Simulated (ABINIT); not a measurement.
Planning a run of ABINIT 10.8.3 on Cs2SnI6 (Fm-3m). The input:

```
acell 3*1.0 Angstrom
rprim 
  -0.000000000000 5.813800000000 5.813800000000
  5.813800000000 -0.000000000000 5.813800000000
  5.813800000000 5.813800000000 -0.000000000000
ntypat 3
znucl 55 50 53
natom 9
typat 1 1 2 3 3 3 3 3 3
xred 
  0.250000000000 0.250000000000 0.250000000000
  0.750000000000 0.750000000000 0.750000000000
  0.000000000000 0.000000000000 0.000000000000
  0.754640000000 0.245360000000 0.245360000000
  0.245360000000 0.754640000000 0.245360000000
  0.245360000000 0.754640000000 0.754640000000
  0.754640000000 0.245360000000 0.754640000000
  0.245360000000 0.245360000000 0.754640000000
  0.754640000000 0.754640000000 0.245360000000
pp_dirpath "pseudos"
pseudos "Cs.upf, Sn.upf, I.upf"
ecut 32
ngkpt 2 2 2
nshiftk 1
shiftk 0 0 0
kptopt 1
chksymbreak 0
istwfk *1
occopt 1
irdwfk 1
optdriver 3
nband 279
ecuteps 4
inclvkb 2
awtr 1
symchi 1
indata_prefix "in"
outdata_prefix "out"
tmpdata_prefix "tmp"
```

```sh
OMP_NUM_THREADS=1 mpirun -n 16 abinit run.abi > log
```

Estimate wall time and host memory on 16 MPI ranks of Arm Neoverse V1, shared host.

It took 2.6 min; on shared hardware allow 79 s to 5.3 min. Peak host memory was 16 GiB.

[Paths, hosts, dates, memory and timing lines, banners, echoed tables and standing remarks are left out of the program output.]

[Logs are printed without paths, hosts, clocks, repeated set-up lines and the standing remarks that a program may print on its own settings, such as how far it seeks lower states.]

[Runs of the session that timed out or met a known fault of the program may be left out.]

[Hosts, paths, dates, database ids (printed as entryN), source tags and the programs' standing remarks are cut or masked in the printed files.]

[G0W0 gaps are taken among the corrected bands and points alone; a level outside them can change the order at an edge.]

[Where the unnamed code stands beside ABINIT at settings called matched, ABINIT's density can come from a denser mesh and the files from another edition; pairs whose starting gaps differed by over 0.03 eV were left out, so agreement reads better than it is.]
